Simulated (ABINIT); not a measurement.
## Quasiparticle gap of SnS (Aem2) in ABINIT

How does a plane-wave GW calculation on SnS (Aem2) run from the first input to the gap?

Method: LDA and many-body steps on it, plane waves, in ABINIT 10.8.3.

This is a report of a sequence of runs, with most program output left out.

## 1. Starting point

The structure is orthorhombic, space group Aem2 (No. 39). The conventional cell has a = 11.015 Å, b = 5.783 Å, c = 5.880 Å, α = 90.00°, β = 90.00°, γ = 90.00°. Nearest to Sn lie 4 S at 2.56 to 2.93 Å. S has 4 Sn at 2.56 to 2.93 Å nearest. Farther neighbours and most contacts between anions are not listed.

The cell and positions are those that the Materials Project relaxed with its own functionals (PBE, PBE+U or r2SCAN), kept fixed. This is not the form that SnS usually takes at ambient conditions.

## 2. Ground state

This step: ABINIT 10.8.3; DFT, LDA, plane waves, norm-conserving pseudopotentials.

The ground-state density comes first.

run.abi reads:

```
acell 3*1.0 Angstrom
rprim 
  11.015137520000 0.000000000000 0.000000000000
  0.000000000000 2.891298841000 2.939976987200
  0.000000000000 -2.891298841000 2.939976987200
ntypat 2
znucl 50 16
natom 4
typat 1 1 2 2
xred 
  0.133134640000 0.237316220000 0.737316220000
  0.866865360000 0.737316220000 0.237316220000
  0.097744020000 0.786683780000 0.286683780000
  0.902255980000 0.286683780000 0.786683780000
pp_dirpath "pseudos"
pseudos "Sn.upf, S.upf"
ecut 32
ngkpt 2 6 6
nshiftk 1
shiftk 0 0 0
kptopt 1
chksymbreak 0
nband 26
occopt 1
tolvrs 1e-10
nstep 60
prtwf 0
optforces 0
optstress 0
indata_prefix "in"
outdata_prefix "out"
tmpdata_prefix "tmp"
```

Launch:

```sh
> OMP_NUM_THREADS=1 mpirun -n 4 abinit run.abi > log
```

Run time: 1.9 min. Hardware: 4 MPI ranks of Intel Xeon Platinum 8488C (Sapphire Rapids), shared host; peak memory 0.54 GiB.

Numbers from this step:

| Item | Value |
| --- | --- |
| total energy | -4879.6026 eV |
| gap | 1.476 eV |
| k of the valence top | 0, 0, 0 |
| k of the conduction bottom | 0.5, 0, 0 |
| least direct gap | 1.481 eV |

The gap is indirect, with the least direct gap 0.005 eV higher.

## 3. Bands along the symmetry lines

The cheap functional maps the bands first; the places of the edges decide which points the dearer methods must see.

run.abi reads:

```
acell 3*1.0 Angstrom
rprim 
  11.015137520000 0.000000000000 0.000000000000
  0.000000000000 2.891298841000 2.939976987200
  0.000000000000 -2.891298841000 2.939976987200
ntypat 2
znucl 50 16
natom 4
typat 1 1 2 2
xred 
  0.133134640000 0.237316220000 0.737316220000
  0.866865360000 0.737316220000 0.237316220000
  0.097744020000 0.786683780000 0.286683780000
  0.902255980000 0.286683780000 0.786683780000
pp_dirpath "pseudos"
pseudos "Sn.upf, S.upf"
ecut 32
iscf -2
irdden 1
kptopt 0
nkpt 92
kpt 
  0.00000000 0.00000000 0.00000000
  0.00000000 0.06250000 0.06250000
  0.00000000 0.12500000 0.12500000
  0.00000000 0.18750000 0.18750000
  0.00000000 0.25000000 0.25000000
  0.00000000 0.31250000 0.31250000
  0.00000000 0.37500000 0.37500000
  0.00000000 0.43750000 0.43750000
  0.00000000 0.50000000 0.50000000
  0.00000000 0.50102627 0.49897373
  0.00000000 0.50205253 0.49794747
  0.00000000 0.50307879 0.49692121
  0.00000000 0.50410506 0.49589494
  0.00000000 0.50513133 0.49486867
  0.00000000 0.50615759 0.49384241
  0.00000000 0.50718385 0.49281615
  0.00000000 0.50821012 0.49178988
  0.00000000 0.49178988 -0.49178988
  0.00000000 0.43031615 -0.43031615
  0.00000000 0.36884241 -0.36884241
  0.00000000 0.30736867 -0.30736867
  0.00000000 0.24589494 -0.24589494
  0.00000000 0.18442121 -0.18442121
  0.00000000 0.12294747 -0.12294747
  0.00000000 0.06147373 -0.06147373
  0.00000000 0.00000000 0.00000000
  0.06250000 0.00000000 0.00000000
  0.12500000 0.00000000 0.00000000
  0.18750000 0.00000000 0.00000000
  0.25000000 0.00000000 0.00000000
  0.31250000 0.00000000 0.00000000
  0.37500000 0.00000000 0.00000000
  0.43750000 0.00000000 0.00000000
  0.50000000 0.00000000 0.00000000
  0.50000000 0.06147374 -0.06147374
  0.50000000 0.12294747 -0.12294747
  0.50000000 0.18442121 -0.18442121
  0.50000000 0.24589494 -0.24589494
  0.50000000 0.30736867 -0.30736867
  0.50000000 0.36884241 -0.36884241
  0.50000000 0.43031615 -0.43031615
  0.50000000 0.49178988 -0.49178988
  0.50000000 0.50821012 0.49178988
  0.50000000 0.50718385 0.49281615
  0.50000000 0.50615759 0.49384241
  0.50000000 0.50513133 0.49486867
  0.50000000 0.50410506 0.49589494
  0.50000000 0.50307879 0.49692121
  0.50000000 0.50205253 0.49794747
  0.50000000 0.50102627 0.49897373
  0.50000000 0.50000000 0.50000000
  0.43750000 0.50000000 0.50000000
  0.37500000 0.50000000 0.50000000
  0.31250000 0.50000000 0.50000000
  0.25000000 0.50000000 0.50000000
  0.18750000 0.50000000 0.50000000
  0.12500000 0.50000000 0.50000000
  0.06250000 0.50000000 0.50000000
  0.00000000 0.50000000 0.50000000
  0.00000000 0.00000000 0.00000000
  0.00000000 0.06250000 0.00000000
  0.00000000 0.12500000 0.00000000
  0.00000000 0.18750000 0.00000000
  0.00000000 0.25000000 0.00000000
  0.00000000 0.31250000 0.00000000
  0.00000000 0.37500000 0.00000000
  0.00000000 0.43750000 0.00000000
  0.00000000 0.50000000 0.00000000
  0.06250000 0.50000000 0.00000000
  0.12500000 0.50000000 0.00000000
  0.18750000 0.50000000 0.00000000
  0.25000000 0.50000000 0.00000000
  0.31250000 0.50000000 0.00000000
  0.37500000 0.50000000 0.00000000
  0.43750000 0.50000000 0.00000000
  0.50000000 0.50000000 0.00000000
  0.50000000 0.43750000 0.00000000
  0.50000000 0.37500000 0.00000000
  0.50000000 0.31250000 0.00000000
  0.50000000 0.25000000 0.00000000
  0.50000000 0.18750000 0.00000000
  0.50000000 0.12500000 0.00000000
  0.50000000 0.06250000 0.00000000
  0.50000000 0.00000000 0.00000000
  0.50000000 0.06250000 0.06250000
  0.50000000 0.12500000 0.12500000
  0.50000000 0.18750000 0.18750000
  0.50000000 0.25000000 0.25000000
  0.50000000 0.31250000 0.31250000
  0.50000000 0.37500000 0.37500000
  0.50000000 0.43750000 0.43750000
  0.50000000 0.50000000 0.50000000
istwfk *1
nband 27
nbdbuf 2
tolwfr 1e-08
nstep 40
prtwf 0
prtvol 0
indata_prefix "in"
outdata_prefix "out"
tmpdata_prefix "tmp"
```

Elapsed: 2 min, on 4 MPI ranks; peak memory 0.77 GiB.

This step gave:

```
gap                        : 1.476 eV
k of the valence top       : 0, 0, 0
k of the conduction bottom : 0.5, 0, 0
least direct gap           : 1.481 eV
```

The gap is 1.476 eV, as in the run before at this level.

The electronic bands at the labelled points (eV, zero at the top of the highest filled band):

```csv
point,band 17,band 18,band 19,band 20,band 21,band 22,band 23,band 24
Γ,-3.12,-1.68,-1.62,0.00,1.60,3.42,3.53,4.14
halfway,-2.46,-1.58,-1.41,-0.37,1.98,2.99,3.11,4.09
Y,-3.33,-3.14,-1.65,-1.41,3.39,3.98,4.39,4.41
halfway,-3.33,-3.13,-1.65,-1.41,3.39,3.98,4.39,4.40
C0,-3.33,-3.13,-1.64,-1.41,3.39,3.98,4.39,4.40
jump to Σ0,-3.33,-3.13,-1.64,-1.41,3.39,3.98,4.39,4.40
halfway,-2.52,-1.40,-1.03,-0.26,1.97,2.83,2.87,4.05
Γ,-3.12,-1.68,-1.62,0.00,1.60,3.42,3.53,4.14
halfway,-3.12,-1.68,-1.62,0.00,1.53,3.42,3.81,4.14
Z,-3.12,-1.68,-1.62,0.00,1.48,3.42,4.13,4.20
halfway,-2.52,-1.40,-1.03,-0.26,1.94,2.77,2.88,4.07
A0,-3.33,-3.13,-1.64,-1.41,3.39,3.95,4.37,4.38
jump to E0,-3.33,-3.13,-1.64,-1.41,3.39,3.95,4.37,4.38
halfway,-3.33,-3.13,-1.64,-1.41,3.39,3.95,4.37,4.38
T,-3.33,-3.14,-1.64,-1.41,3.39,3.95,4.37,4.39
halfway,-3.33,-3.14,-1.65,-1.41,3.39,3.97,4.38,4.39
Y,-3.33,-3.14,-1.65,-1.41,3.39,3.98,4.39,4.41
jump to Γ,-3.12,-1.68,-1.62,0.00,1.60,3.42,3.53,4.14
halfway,-2.53,-1.51,-0.58,-0.49,2.17,2.26,3.22,3.60
S,-1.79,-1.79,-0.51,-0.51,1.87,1.87,2.81,2.81
halfway,-1.79,-1.79,-0.51,-0.51,1.87,1.87,2.81,2.81
R,-1.79,-1.79,-0.51,-0.51,1.87,1.87,2.81,2.81
halfway,-2.53,-1.51,-0.58,-0.49,2.06,2.26,3.22,3.59
Z,-3.12,-1.68,-1.62,0.00,1.48,3.42,4.13,4.20
halfway,-2.46,-1.58,-1.41,-0.37,1.94,3.01,3.03,4.08
T,-3.33,-3.14,-1.64,-1.41,3.39,3.95,4.37,4.39
```

## 4. Empty states on the mesh, 1×2×2 mesh, 121 bands

The sums over transitions need many empty states on a uniform mesh; this step solves for them.

run.abi reads:

```
acell 3*1.0 Angstrom
rprim 
  11.015137520000 0.000000000000 0.000000000000
  0.000000000000 2.891298841000 2.939976987200
  0.000000000000 -2.891298841000 2.939976987200
ntypat 2
znucl 50 16
natom 4
typat 1 1 2 2
xred 
  0.133134640000 0.237316220000 0.737316220000
  0.866865360000 0.737316220000 0.237316220000
  0.097744020000 0.786683780000 0.286683780000
  0.902255980000 0.286683780000 0.786683780000
pp_dirpath "pseudos"
pseudos "Sn.upf, S.upf"
ecut 32
ngkpt 1 2 2
nshiftk 1
shiftk 0 0 0
kptopt 1
chksymbreak 0
iscf -2
irdden 1
istwfk *1
nband 121
nbdbuf 10
tolwfr 1e-09
nstep 60
prtvol 0
indata_prefix "in"
outdata_prefix "out"
tmpdata_prefix "tmp"
```

Run time: 51 s. Hardware: 4 MPI ranks; peak memory 0.44 GiB.

This step gave:

```yaml
gap: 1.600 eV
k_of_the_valence_top: 0, 0, 0
k_of_the_conduction_bottom: 0, 0, 0
least_direct_gap: 1.600 eV
k_points_computed: 3
lowest_point_of_the_top_converged_band_above_the_valence_top: 32.25 eV
```

On this mesh the gap is 1.600 eV. The earlier step found 1.476 eV, so this mesh misses an edge.

## 5. Screening, 1×2×2 mesh, 111 bands, screening to 98 eV

The RPA dielectric matrix is built and inverted for each q.

This step: RPA screening on LDA, plane waves, norm-conserving pseudopotentials.

Edit run.abi of step 4 so:

```diff
@@ -22,10 +22,11 @@
 chksymbreak 0
-iscf -2
-irdden 1
 istwfk *1
-nband 121
-nbdbuf 10
-tolwfr 1e-09
-nstep 60
-prtvol 0
+occopt 1
+irdwfk 1
+optdriver 3
+nband 111
+ecuteps 3.6
+inclvkb 2
+awtr 1
+symchi 1
 indata_prefix "in"
```

The job ended after 20 s (4 MPI ranks; peak memory 1.1 GiB).

This step gave:

- ε∞ with local fields, on this mesh, along the program's q direction: 6.622
- the same without local fields: 7.755
- plasma frequency: 17.16 eV
- plane waves in the screening matrix: 421

Local fields lower ε∞ by 15 %. On a Γ-centred mesh this coarse the value itself is usually too large, while a short band sum pulls it down.

## 6. Self-energy, 1×2×2 mesh, 111 bands, screening to 98 eV

The self-energy is evaluated for the states that the input lists, and the levels follow from it, in one-shot runs by the linearised quasiparticle equation.

This step: G0W0 on LDA, plane waves, norm-conserving pseudopotentials.

Edit run.abi of step 5 so:

```diff
@@ -25,8 +25,15 @@
 irdwfk 1
-optdriver 3
+optdriver 4
 nband 111
+gwcalctyp 0
+ecutsigx 32
+symsigma 1
+nkptgw 1
+kptgw 
+  0.0000000000 0.0000000000 0.0000000000
+bdgw 
+  19 22
 ecuteps 3.6
-inclvkb 2
-awtr 1
-symchi 1
+irdscr 1
+ppmodel 1
 indata_prefix "in"
```

Run time: 6 s. Hardware: 4 MPI ranks; peak memory 0.59 GiB.

Numbers from this step:

| Item | Value |
| --- | --- |
| G0W0 gap on the points computed | 2.389 eV |
| starting gap on the mesh | 1.600 eV |
| k of the valence top | 0, 0, 0 |
| k of the conduction bottom | 0, 0, 0 |
| Z at the valence top | 0.743 |
| Z at the conduction bottom | 0.78 |
| least direct G0W0 gap on the computed points | 2.389 eV |

The gap on the mesh goes from 1.60 eV to 2.39 eV, a correction of +0.79 eV. The start differs from the 1.48 eV found before because the two sample other k points.

Limits: finite bands, cutoff and mesh; exchange with frozen shells missing; no spin-orbit coupling; coarse k mesh. v1 is the top filled band, c1 the lowest empty one. Levels before and after the correction, in eV, zero at the valence-band top of each column:

```csv
,conduction bottom,valence top
Kohn-Sham,1.60,0.00
G0W0,2.39,0.00
```

```csv
,level,energy (eV)
Kohn-Sham,Γ v2,-1.623
Kohn-Sham,Γ v1,0.000
Kohn-Sham,Γ c1,1.600
Kohn-Sham,Γ c2,3.415
G0W0,Γ v2,-1.566
G0W0,Γ v1,0.000
G0W0,Γ c1,2.389
G0W0,Γ c2,4.584
```

## 7. Where the time went

Times are wall times on 4 MPI ranks of Intel Xeon Platinum 8488C (Sapphire Rapids), shared host, good to a factor of about two.

```csv
step,time,share,memory (GiB)
ground state,1.9 min,37 %,0.54
bands along the symmetry lines,2 min,38 %,0.77
empty states on the mesh,51 s,16 %,0.44
screening,20 s,7 %,1.1
self-energy,6 s,2 %,0.59
```

## 8. Summary of results

* LDA gap: 1.48 eV, indirect (only 5 meV under the direct gap)
* G0W0 gap on the mesh: 2.39 eV
* G0W0 gap over the zone (rigid shift): 2.26 eV
* GW settings: 1×2×2 mesh, 111 bands, screening to 98 eV, Godby-Needs plasmon pole
* known limits: not at the basis limit; exchange with frozen shells missing; no spin-orbit coupling; coarse k mesh

In words: G0W0 moves the gap on the mesh from 1.60 eV to 2.39 eV (+0.79 eV), with Z of 0.74 and 0.78 at the edges. The mesh misses the band edges by 0.12 eV in all; a rigid shift gives 2.26 eV for the zone. Local fields lower the RPA ε∞ on this mesh from 7.75 to 6.62; a Γ-centred mesh this coarse tends to raise both, most where the direct gap is narrow, while a short band sum lowers them. Only 1 of the mesh's irreducible points was corrected, so a valley elsewhere could overtake. Bands and cutoff are finite, so the gap is not at the basis limit. The miss can reach some tenths of an eV and take either sign; the mesh is an error of its own. In the G0W0 run levels were corrected at 1 k point alone, so a gap called «on the mesh» is the least over those, and an edge elsewhere would be missed. A denser mesh or path gives a starting gap of 1.48 eV: the GW mesh misses a band edge, so its gaps are not the fundamental one. The 1×2×2 mesh is coarse for this cell, which bears on the long-range parts of exchange and screening. The norm-conserving file of at least one element keeps a d shell over frozen s and p shells of the same row. Exchange with those shells is missing from the self-energy, an error of 0.3 to 0.9 eV in cases checked, whose sign depends on which edge lies on those atoms. The many-body steps are scalar-relativistic: spin-orbit coupling is not in them.

[Paths, hosts, dates, memory and timing lines, banners, echoed tables and standing remarks are left out of the program output.]

[Logs are printed without paths, hosts, clocks, repeated set-up lines and the standing remarks that a program may print on its own settings, such as how far it seeks lower states.]

[Runs of the session that timed out or met a known fault of the program may be left out.]

[Hosts, paths, dates, database ids (printed as entryN), source tags and the programs' standing remarks are cut or masked in the printed files.]

[G0W0 gaps are taken among the corrected bands and points alone; a level outside them can change the order at an edge.]

[Where the unnamed code stands beside ABINIT at settings called matched, ABINIT's density can come from a denser mesh and the files from another edition; pairs whose starting gaps differed by over 0.03 eV were left out, so agreement reads better than it is.]
